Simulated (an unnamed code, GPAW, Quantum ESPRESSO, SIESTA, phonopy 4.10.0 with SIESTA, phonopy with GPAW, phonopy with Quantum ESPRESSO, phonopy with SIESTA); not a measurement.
# WS2 (Tungstenite): zone-centre modes from displaced atoms, part 3 of 3

Wanted: relaxed cell and Γ modes of WS2 (Tungstenite), from more than one program.

Quantum ESPRESSO 7.5; DFT LDA, plane waves, GBRV ultrasoft pseudopotentials (first level; the others are named where they enter).

So far, highest optical zone-centre mode (no LO-TO term) (cm⁻¹): step 5 (force constants by phonopy, Quantum ESPRESSO LDA (own cell)) 442; step 8 (force constants by phonopy, GPAW LDA (own cell)) 441.

**11. Displaced cells, SIESTA LDA DZP (own cell)**

Level of this step: DFT LDA, numerical atomic orbitals (DZP), PseudoDojo norm-conserving pseudopotentials converted to PSML (SIESTA).

forces.py reads:

```python
import os
import numpy as np
from ase.io import read, write
from ase.units import Rydberg
from ase.calculators.siesta import Siesta
from ase.calculators.siesta.parameters import Species
from glob import glob

def calculator(label):
    return Siesta(label='siesta', directory=label, command='mpirun -n 4 siesta < PREFIX.fdf > PREFIX.out', xc='PW92', basis_set='DZP',
                  energy_shift=0.005 * Rydberg, mesh_cutoff=800 * Rydberg, spin='non-polarized', pseudo_path=os.path.abspath('pseudo'), symlink_pseudos=True,
                  species=[Species(symbol=e, basis_set='DZP', pseudopotential=e + '.psml') for e in ['W', 'S']],
                  fdf_arguments={'kgrid.MonkhorstPack': ['9 0 0 0.0', '0 9 0 0.0', '0 0 2 0.0'], 'SCF.DM.Tolerance': 1e-6, 'MaxSCFIterations': 200, 'SCF.MustConverge': True,
                                 'ElectronicTemperature': '0.01 eV', 'SCF.Mixer.Weight': 0.2, 'SCF.Mixer.History': 8, 'Diag.ParallelOverK': True,
                                 'Grid.CellSampling': ['0.5 0.5 0.0', '0.5 0.0 0.5', '0.0 0.5 0.5']})

forces = []
for name in sorted(glob('POSCAR-*')):
    atoms = read(name, format='vasp')
    atoms.calc = calculator(name.replace('POSCAR', 'disp'))
    forces.append(atoms.get_forces())
    print(name, 'energy', round(atoms.get_potential_energy(), 6), 'eV  largest force', round(float(abs(forces[-1]).max()), 5), 'eV/A', flush=True)
np.save('forces.npy', np.array(forces))
```

POSCAR reads:

```
W  S 
 1.0000000000000000
     3.1345164898493247    0.0000000000000000    0.0000000000000000
    -1.5672582199246621    2.7145709232244997    0.0000000000000000
     0.0000000000000000    0.0000000000000000   11.8503149999999984
 W   S  
   2   4
Direct
  0.3333333333333333  0.6666666666666666  0.2500000000000000
  0.6666666666666666  0.3333333333333333  0.7500000000000001
  0.3333333333333333  0.6666666666666666  0.6172503000000000
  0.6666666666666666  0.3333333333333333  0.1172503000000000
  0.3333333333333333  0.6666666666666666  0.8827497000000000
  0.6666666666666666  0.3333333333333333  0.3827497000000001
```

displace.py reads:

```python
import phonopy
from phonopy.interface.calculator import read_crystal_structure, write_supercells_with_displacements

cell, info = read_crystal_structure('POSCAR', interface_mode='vasp')
ph = phonopy.Phonopy(cell, supercell_matrix=[1, 1, 1], primitive_matrix='P')
ph.generate_displacements(distance=0.02)
write_supercells_with_displacements('vasp', ph.supercell, ph.supercells_with_displacements)
ph.save('phonopy_disp.yaml')
print(len(ph.supercells_with_displacements), 'displaced supercells of', len(ph.supercell), 'atoms')
```

Launch:

```
> python displace.py
> python forces.py
```

Log:

```text
POSCAR-001 energy -5338.848008 eV  largest force 0.65099 eV/A
POSCAR-002 energy -5338.850786 eV  largest force 0.38095 eV/A
POSCAR-003 energy -5338.850911 eV  largest force 0.36346 eV/A
```

Numbers from this step:

- net force left over, by displaced cell: 8.40e-4, 3.10e-4, 3.40e-4 eV/Å

The largest force components lie between 0.36 and 0.65 eV/Å.

**12. Force constants by phonopy, SIESTA LDA DZP (own cell)**

phonons.py reads:

```python
import numpy as np
import phonopy

ph = phonopy.load('phonopy_disp.yaml', produce_fc=False, is_nac=False)
f = np.load('forces.npy')
ph.forces = f - f.mean(axis=1, keepdims=True)
ph.produce_force_constants()
ph.symmetrize_force_constants()
ph.run_qpoints([[0, 0, 0]])
print('THz', np.round(ph.qpoints.frequencies[0], 3))
ph.set_irreps([0, 0, 0], degeneracy_tolerance=0.05)
ph.show_irreps()
```

Launch:

```
> python phonons.py
```

Log:

```text
THz [-0.     0.     0.     1.122  1.122  1.701  8.824  8.824  8.957  8.957
 10.693 10.693 10.694 10.694 12.625 12.881 13.086 13.301]

-------------------------------
  Irreducible representations
-------------------------------
q-point: [0. 0. 0.]
Point group: 6/mmm
Point group at q-point: 6/mmm

Original rotation matrices:

     1         2         3         4         5         6
 --------  --------  --------  --------  --------  --------
  1  0  0  -1  0  0   1 -1  0  -1  1  0   0 -1  0   0  1  0
  0  1  0   0 -1  0   1  0  0  -1  0  0   1 -1  0  -1  1  0
  0  0  1   0  0 -1   0  0  1   0  0 -1   0  0  1   0  0 -1

     7         8         9        10        11        12
 --------  --------  --------  --------  --------  --------
[...]
13        14        15        16        17        18
 --------  --------  --------  --------  --------  --------
[...]
19        20        21        22        23        24
[...]
Transformation matrix:

 1.000  0.000  0.000
 0.000  1.000  0.000
 0.000  0.000  1.000

[...]
C2''       sgv       C2'       sgd      C2''       sgv
 --------  --------  --------  --------  --------  --------
[...]
C2'       sgd      C2''       sgv       C2'       sgd
 --------  --------  --------  --------  --------  --------
[...]
1  0  0  -1  0  0   1 -1  0  -1  1  0   0 -1  0   0  1  0
  0  0 -1   0  0  1   0  0 -1   0  0  1   0  0 -1   0  0  1

Character table:

  1 (  -0.000): Not found. Try adjusting tolerance value in IRREPS.
    ( 3,   0.0) ( 3, 180.0) ( 2,   0.0) ( 2, 180.0) ( 0,   0.0) ( 0,   0.0)
    ( 1, 180.0) ( 1,   0.0) ( 0,   0.0) ( 0,   0.0) ( 2,   0.0) ( 2, 180.0)
    ( 1, 180.0) ( 1,   0.0) ( 1, 180.0) ( 1,   0.0) ( 1, 180.0) ( 1,   0.0)
[...]
4 (   1.122): E2g
[...]
6 (   1.701): B1g
[...]
7 (   8.824): E2u
[...]
9 (   8.957): E1g
[...]
11 (  10.693): Not found. Try adjusting tolerance value in IRREPS.
[...]
15 (  12.625): B2u
[...]
16 (  12.881): A1g
[...]
17 (  13.086): A2u
[...]
18 (  13.301): B1g
[...]
( 1, 180.0) ( 1, 180.0) ( 1,   0.0) ( 1,   0.0) ( 1, 180.0) ( 1, 180.0)
    ( 1,   0.0) ( 1,   0.0) ( 1, 180.0) ( 1, 180.0) ( 1,   0.0) ( 1,   0.0)
```

Numbers from this step:

```yaml
highest_optical_zone_centre_mode_no_lo_to_term: 443.7 cm⁻¹
lowest_optical_zone_centre_mode: 37.42 cm⁻¹
```

No LO-TO term; unit eigenvectors of the mass-weighted matrix. Modes at Γ, with each element's share of the kinetic energy:

```tsv
mode	frequency (cm⁻¹)	W %	S %
1	0.0	74	26
2	0.0	74	26
3	0.0	74	26
4	37.4	75	25
5	37.4	75	25
6	56.7	76	24
7	294.3	0	100
8	294.3	0	100
9	298.8	0	100
10	298.8	0	100
11	356.7	25	75
12	356.7	25	75
13	356.7	26	74
14	356.7	26	74
15	421.1	0	100
16	429.7	0	100
17	436.5	26	74
18	443.7	24	76
```

The highest optical mode goes from 441.8 cm⁻¹ in the first level to 443.7 cm⁻¹, in a cell 2.0 % smaller.

**13. Side by side: Quantum ESPRESSO LDA GBRV ultrasoft 40 (own cell) and SIESTA LDA DZP (own cell)**

Modes are paired by rank here, not by symmetry.

Worked out from the results:

| Quantity | Value |
| --- | --- |
| root-mean-square difference | 5.03 cm⁻¹ |
| largest difference | 11.79 cm⁻¹ |

The 12 of 15 modes that differ most. Frequencies side by side:

```tsv
q (reciprocal lattice)	mode	Quantum ESPRESSO LDA GBRV ultrasoft 40 (own cell) (cm⁻¹)	SIESTA LDA DZP (own cell) (cm⁻¹)
0 0 0	4	28.67	37.42
0 0 0	5	28.67	37.42
0 0 0	6	44.94	56.73
0 0 0	7	297.6	294.3
0 0 0	8	297.6	294.3
0 0 0	11	358.2	356.7
0 0 0	13	358.2	356.7
0 0 0	14	358.2	356.7
0 0 0	15	419	421.1
0 0 0	16	423.1	429.7
0 0 0	17	438	436.5
0 0 0	18	441.8	443.7
```

The largest difference on the solved modes is 11.8 cm⁻¹, 2.7 % of the first level's highest frequency, between 45 and 57 cm⁻¹ as paired by rank.

**14. All levels side by side**

Results are set side by side.

Optical modes at the zone centre, no LO-TO term. Levels:

```tsv
level	volume (Å³/atom)	highest (cm⁻¹)	median (cm⁻¹)	lowest optical (cm⁻¹)	imaginary modes
Quantum ESPRESSO LDA GBRV ultrasoft 40 (own cell)	17.14	441.8	358.2	28.7	0
GPAW LDA 600 (own cell)	17.09	441.3	357.9	28.5	0
SIESTA LDA DZP (own cell)	16.8	443.7	356.7	37.4	0
```

The highest mode spans 441.3 to 443.7 cm⁻¹ over the rows.

**15. Outcome**

| Quantity | Value |
| --- | --- |
| space group after relaxation | P6_3/mmc |
| highest and lowest optical mode, Quantum ESPRESSO LDA GBRV ultrasoft 40 (own cell) | 442 and 29 cm⁻¹ |
| highest and lowest optical mode, GPAW LDA 600 (own cell) | 441 and 28 cm⁻¹ |
| highest and lowest optical mode, SIESTA LDA DZP (own cell) | 444 and 37 cm⁻¹ |
| highest optical zone-centre mode (no LO-TO term) (first level) | 441.8 cm⁻¹ |

What this shows: With Quantum ESPRESSO LDA the optical modes of WS2 (Tungstenite) at the zone centre run from 29 to 442 cm⁻¹, so it is stable at Γ. Without the LO-TO term the highest polar mode is the transverse one. Each in its own relaxed cell, GPAW LDA 600 misses Quantum ESPRESSO LDA GBRV ultrasoft 40 by 0.10 %, and SIESTA LDA DZP, the farthest, misses it by 1.1 % of its highest frequency (root mean square). GPAW LDA 600 (own cell) and SIESTA LDA DZP (own cell) stand 1.1 % apart by the same measure. Where modes are paired by rank, a crossing of modes can hide larger changes than these shares show. No row of the table has an imaginary mode at the zone centre; other wavevectors were not solved. No LO-TO term was added to the displaced-cell results, so polar modes near Γ lack their splitting. These are harmonic frequencies at zero temperature: anharmonic shifts and linewidths and thermal expansion are left out. Spin-orbit coupling is left out, which can matter for the heavy elements here. The unnamed code's run uses PAW files made for PBE under another functional.

[Host names and launcher messages were left out of these logs when they were recorded.]

[Logs are printed without paths, hosts, clocks, repeated set-up lines and the standing remarks that a program may print on its own settings, such as how far it seeks lower states.]

[Hosts, paths, dates, database ids (printed as entryN), source tags and the programs' standing remarks are cut or masked in the printed files.]
